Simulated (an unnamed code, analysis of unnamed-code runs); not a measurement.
# LaBr3 (P6_3/m), nudged elastic band: V_Br hop (3.6 Å) (q = +1), part 5 of 5

How high is the barrier when Br changes place in LaBr3 (P6_3/m)? The case: V_Br hop (3.6 Å), charge +1, in a cell of 72 host atoms with 1 Br taken out.

unnamed code; plane-wave PAW DFT, PBEsol; nudged elastic band between two relaxed defect structures at fixed charge in a uniform background.

So far, barrier forward (eV): step 4 (nudged elastic band, charge +1, PBEsol) 0.715; step 6 (barrier from single points, PBEsol, denser k-mesh) 0.716; step 8 (barrier from single points, LDA, LDA PBEsol, analysis of unnamed-code runs) 0.681.

### Step 11. Single point at the end point, r2SCAN

The same for the end of the band.

This step: plane-wave PAW DFT, r2SCAN; single point of a defect supercell on a structure of the PBEsol path.

The input, qp1.end.r2scan/input.yaml:

```yaml
crystal:
  lattice:
    - [11.9114944, 6.87710455, 0.0]
    - [-11.91149445, 6.87710447, 0.0]
    - [0.0, 0.0, 13.31769232]
  atoms:
    - { symbol: La, position: [0.00106308, 0.334691, 0.24923792] }
    - { symbol: La, position: [0.33067892, 0.00045592, 0.25009607] }
    - { symbol: La, position: [0.67064402, 0.65876919, 0.23999907] }
[... 5 atom lines left out ...]
    - { symbol: Br, position: [0.75078627, 0.91394564, 0.26496306] }
[... 8 atom lines left out ...]
    - { symbol: Br, position: [0.82425064, 0.55857486, 0.24730304] }
[... 1 atom line left out ...]
    - { symbol: Br, position: [0.41045989, 0.51732066, 0.25154585] }
[... 6 atom lines left out ...]
    - { symbol: La, position: [0.6706054, 0.65868385, 0.59303051] }
[... 1 atom line left out ...]
    - { symbol: La, position: [0.3323144, 0.33492561, 0.41652579] }
[... 2 atom lines left out ...]
    - { symbol: Br, position: [0.43736723, 0.26503721, 0.58355042] }
    - { symbol: Br, position: [0.75076368, 0.91392405, 0.5680572] }
[... 2 atom lines left out ...]
    - { symbol: Br, position: [0.83308963, 0.76384313, 0.41649644] }
[... 1 atom line left out ...]
    - { symbol: Br, position: [0.59416335, 0.49712969, 0.4165004] }
[... 3 atom lines left out ...]
    - { symbol: Br, position: [0.82426731, 0.55856908, 0.58570348] }
[... 1 atom line left out ...]
    - { symbol: Br, position: [0.41045554, 0.51730883, 0.58151009] }
[... 26 atom lines left out ...]
    - { symbol: Br, position: [0.92583744, 0.15247098, 0.74595096] }
total_charge: 1
basis:
  ecutwfc: 500
  xc_grid: 2
hamiltonian:
  xc: r2scan
kpoints:
  mp_grid: { grid: [1, 1, 1], shift: [0.25, 0.25, 0.25] }
scf:
  occupations: { method: fixed }
  max_iter: 100
output:
  forces: true
  eigenvalues: true
checkpoint:
  write: "../qp1.end.r2scan.run"
  compress: false
  write_wavefunctions: false
  write_every: 100000
```

Run with:

```sh
dft run input.yaml --threads 4 --pin off --max-ram 14131MiB --backend cpu --events-out ev --progress --plain --runs-dir out
```

Numbers of over 12 decimals in the logs are rounded to 6 here.

Output:

```text
Engine: dft, aarch64-unknown-linux-gnu
Pseudopotentials: kind: paw
Pseudopotential: La, paw, valence charge 11, recommended cutoff 500 eV (meta_gga), La.paw
Pseudopotential: Br, paw, valence charge 7, recommended cutoff 500 eV (meta_gga), Br.paw
Functional definition: r2SCAN
  parameter k0 = 0.174
  parameter k1 = 0.065
  parameter a1 = 4.9479
  exchange = r2scan_x(k0 = k0, k1 = k1, a1 = a1)
  correlation = r2scan_c
Crystal: 71 atoms, lattice volume = 2181.880 Å³
Basis set: ecut = 500 eV, 55339 PW (Γ), exchange–correlation on 216×216×200 points (8 copies of the dense FFT grid, shifted against one another)
Bands: 355, of which v1, the nominal top of the filled ones, is band 284 counted from 1 (283 counted from 0)
Symmetry: 1 space group operations
Space group: P1 (ITA 1), of the structure as read, at distance tolerance 1.3e-4 Å
k-points: 1
Non-local potential: La, projectors of the file, l = 0: 3, l = 1: 2, l = 2: 2, l = 3: 3
Non-local potential: Br, projectors of the file, l = 0: 2, l = 1: 2, l = 2: 2
[...]
Initial wavefunctions: pseudopotential atomic-orbital guess
Functional: x = r2scan, c = r2scan; τ floored in thin density (d = 2e-4 eV/Å³)
SCF iter   1: F=—  HF=-260954.420702 eV  |F-HF|=—  |Δ(HF+E_count)|=         —  Δρ=6.87e-3  dr2=2.01e0  dr2_τ=2.74e-1  ethr=1.77e-3  ⟨swp⟩=8.0  Hψ=1276  notcnv=0  defer=63
preconditioner: auto → Resta (q_TF=auto, 2.180 Å⁻¹)  ε∞=3.7  [insulator: Δε(μ)=4.000 eV  Ē_g=11.263 eV  n_scr=404 (ndim 8)  ℏωp=18.3 eV  f_vac=0.077  ε∞_Penn≈3.7]
SCF iter   2: F=—  HF=-260955.059300 eV  |F-HF|=—  |Δ(HF+E_count)|=   6.39e-1  Δρ=2.73e-3  dr2=2.26e-1  dr2_τ=2.06e-2  ethr=3.54e-4  ⟨swp⟩=6.0  Hψ=759  notcnv=0  defer=67
SCF iter   3: F=—  HF=-260955.070178 eV  |F-HF|=—  |Δ(HF+E_count)|=   1.09e-2  Δρ=8.64e-4  dr2=8.02e-3  dr2_τ=8.79e-4  ethr=3.97e-5  ⟨swp⟩=7.0  Hψ=688  notcnv=0  defer=43
automatic band count: iteration 3 solves 329 bands in place of 355: the levels show a gap, and the empty bands left out lie too high to hold charge; the band table lists the bands solved (type scf.n_extra_bands for more)
SCF iter   4: F=—  HF=-260955.077975 eV  |F-HF|=—  |Δ(HF+E_count)|=   7.80e-3  Δρ=1.55e-4  dr2=6.30e-4  dr2_τ=1.66e-5  ethr=1.41e-6  ⟨swp⟩=4.0  Hψ=677  notcnv=0  defer=43
Error: SIGTERM received: cancelled by the caller after 4 completed SCF iterations
```

Elapsed: 32 s, on 4 threads of Arm Neoverse V2, shared host; peak memory 5.4 GiB.

Residual by cycle:

cycle, log10 residual and a bar from the least value:
```
        1        0.3 ##############################
        2       -0.6 ######################
        3       -2.1 #########
        4       -3.2
```

The run was cut off at its time limit.

After 4 cycles the residual stands at 6.3e-4.

The program's message: “Error: SIGTERM received: cancelled by the caller after 4 completed SCF iterations”

### Step 12. Single point at the top of the path, PBEsol

A single point at the top of the band gives the levels near the gap and the populations there.

This step: plane-wave PAW DFT, PBEsol; single point of a defect supercell on a structure of the PBEsol path.

The input, qp1.top.probe/input.yaml:

```yaml
crystal:
  lattice:
    - [11.9114944, 6.87710455, 0.0]
    - [-11.91149445, 6.87710447, 0.0]
    - [0.0, 0.0, 13.31769232]
  atoms:
    - { symbol: La, position: [0.0002843, 0.33460275, 0.24844367] }
    - { symbol: La, position: [0.332989, 0.00115598, 0.25152471] }
    - { symbol: La, position: [0.68069717, 0.66975658, 0.23158318] }
[... 5 atom lines left out ...]
    - { symbol: Br, position: [0.75800581, 0.91928644, 0.26279163] }
[... 8 atom lines left out ...]
    - { symbol: Br, position: [0.82172691, 0.55827829, 0.24840834] }
[... 1 atom line left out ...]
    - { symbol: Br, position: [0.39754517, 0.50453321, 0.23073638] }
[... 6 atom lines left out ...]
    - { symbol: La, position: [0.68104496, 0.6699156, 0.60142001] }
[... 1 atom line left out ...]
    - { symbol: La, position: [0.3258226, 0.33822653, 0.41660846] }
[... 2 atom lines left out ...]
    - { symbol: Br, position: [0.43989958, 0.27065067, 0.57714173] }
    - { symbol: Br, position: [0.75814154, 0.91944283, 0.5702608] }
[... 2 atom lines left out ...]
    - { symbol: Br, position: [0.84151701, 0.76452194, 0.41652476] }
[... 1 atom line left out ...]
    - { symbol: Br, position: [0.5533665, 0.60725808, 0.41673863] }
[... 3 atom lines left out ...]
    - { symbol: Br, position: [0.82201937, 0.55840479, 0.58473387] }
[... 1 atom line left out ...]
    - { symbol: Br, position: [0.3970742, 0.50418333, 0.6022997] }
[... 26 atom lines left out ...]
    - { symbol: Br, position: [0.923757, 0.15152859, 0.74584344] }
total_charge: 1
basis:
  ecutwfc: 420
  xc_grid: 2
hamiltonian:
  xc: pbesol
kpoints:
  mp_grid: { grid: [1, 1, 1], shift: [0.25, 0.25, 0.25] }
scf:
  occupations: { method: fixed }
  max_iter: 100
output:
  forces: true
  eigenvalues: true
  eigenstates: { localisation: true }
  populations: true
  write_density: true
  write_potential: true
  volumetric_format: npy
  elf: true
checkpoint:
  write: "../qp1.top.probe.run"
  compress: false
  write_wavefunctions: false
  write_every: 100000
```

Output:

```text
La: projections on atomic orbitals take those of the free atom [Kr 4d10] 4f0 5s2 5p6 5d1 6s2, of charge +0.00 (hamiltonian.pseudopotentials.projection_atoms); the dataset's partial waves leave at most 1.9e-5 of an orbital's norm unspanned inside its sphere
Engine: dft, aarch64-unknown-linux-gnu
Pseudopotentials: kind: paw
Pseudopotential: La, paw, valence charge 11, recommended cutoff 420 eV (normal), La.paw
Pseudopotential: Br, paw, valence charge 7, recommended cutoff 420 eV (normal), Br.paw
Functional definition: PBEsol
  exchange = pbesol_x
  correlation = pbesol_c
Crystal: 71 atoms, lattice volume = 2181.880 Å³
Basis set: ecut = 420 eV, 42573 PW (Γ), exchange–correlation on 192×192×180 points (8 copies of the dense FFT grid, shifted against one another)
Bands: 355, of which v1, the nominal top of the filled ones, is band 284 counted from 1 (283 counted from 0)
Symmetry: 1 space group operations
Space group: P1 (ITA 1), of the structure as read, at distance tolerance 1.3e-4 Å
k-points: 1
Non-local potential: La, projectors of the file, l = 0: 3, l = 1: 2, l = 2: 2, l = 3: 3
[...]
Functional: x = pbesol(κ = 0.804, μ = 0.123457), c = pbesol(β = 0.046)
SCF iter   1: F=—  HF=-256086.168625 eV  |F-HF|=—  |Δ(HF+E_count)|=         —  Δρ=3.49e-3  dr2=3.90e-1  ethr=1.77e-3  ⟨swp⟩=5.0  Hψ=1338  notcnv=0  defer=42
preconditioner: auto → Resta (q_TF=auto, 2.180 Å⁻¹)  ε∞=4.4  [insulator: Δε(μ)=3.023 eV  Ē_g=9.908 eV  n_scr=404 (ndim 8)  ℏωp=18.3 eV  f_vac=0.078  ε∞_Penn≈4.4]
SCF iter   2: F=—  HF=-256086.204106 eV  |F-HF|=—  |Δ(HF+E_count)|=   3.55e-2  Δρ=1.75e-3  dr2=6.90e-2  ethr=6.87e-5  ⟨swp⟩=5.0  Hψ=606  notcnv=0  defer=69
SCF iter   3: F=—  HF=-256086.223210 eV  |F-HF|=—  |Δ(HF+E_count)|=   1.91e-2  Δρ=4.19e-4  dr2=3.54e-3  ethr=1.21e-5  ⟨swp⟩=5.0  Hψ=530  notcnv=0  defer=69
SCF iter   4: F=—  HF=-256086.225549 eV  |F-HF|=—  |Δ(HF+E_count)|=   2.34e-3  Δρ=8.58e-5  dr2=3.58e-4  ethr=6.24e-7  ⟨swp⟩=2.0  Hψ=641  notcnv=0  defer=69
SCF iter   5: F=—  HF=-256086.225744 eV  |F-HF|=—  |Δ(HF+E_count)|=   1.95e-4  Δρ=3.20e-5  dr2=5.37e-5  ethr=6.30e-8  ⟨swp⟩=2.0  Hψ=514  notcnv=0  defer=61
SCF iter   6: F=—  HF=-256086.224980 eV  |F-HF|=—  |Δ(HF+E_count)|=   7.64e-4  Δρ=1.23e-5  dr2=9.16e-6  ethr=9.45e-9  ⟨swp⟩=2.0  Hψ=634  notcnv=0  defer=60
SCF iter   7: F=—  HF=-256086.224992 eV  |F-HF|=—  |Δ(HF+E_count)|=   1.25e-5  Δρ=4.21e-6  dr2=8.72e-7  ethr=1.61e-9  ⟨swp⟩=2.0  Hψ=639  notcnv=0  defer=58
```

It took 40 s on 4 threads; peak memory 3.9 GiB.

Residual by cycle:

cycle, log10 residual and a bar from the least value:
```
        1       -0.4 ##############################
        2       -1.2 ##########################
        3       -2.5 ###################
        4       -3.4 ##############
        5       -4.3 #########
        6       -5.0 #####
        7       -6.1
```

The run was cut off at its time limit.

After 7 cycles the residual stands at 8.7e-7.

### Step 13. Summary of results

- barrier forward: 0.71 eV
- barrier backward: 0.71 eV
- end less start: 0.00 eV
- hop length: 3.47 Å
- band iterations, as the log counts them: 6
- barrier from single points, PBEsol, denser k-mesh: 0.72 eV
- barrier from single points, LDA: 0.68 eV

The top of the band lies 0.71 eV above the start and 0.71 eV above the end. With an assumed prefactor of 1e13 per second it gives one hop a second along this one path at about 280 K; whether such hops link up through the crystal wasn't checked. At the top Br38 stands 2.89 Å from its nearest La, 0.17 Å closer than at the start. Across functionals on this path (PBEsol 0.715 and LDA 0.681 eV) the forward values spread by 0.034 eV. The order of the top as a saddle was not checked for all atoms, so a bent path could be lower. No image-charge correction is applied; it largely cancels along a path if the charge stays localised alike. Keep in mind: one k-point off the zone centre stands for the whole zone; spin–orbit coupling, which can matter with heavy atoms, is left out.

[Logs are printed without paths, hosts, clocks, repeated set-up lines and the standing remarks that a program may print on its own settings, such as how far it seeks lower states.]

[Hosts, paths, dates, database ids (printed as entryN), source tags and the programs' standing remarks are cut or masked in the printed files.]
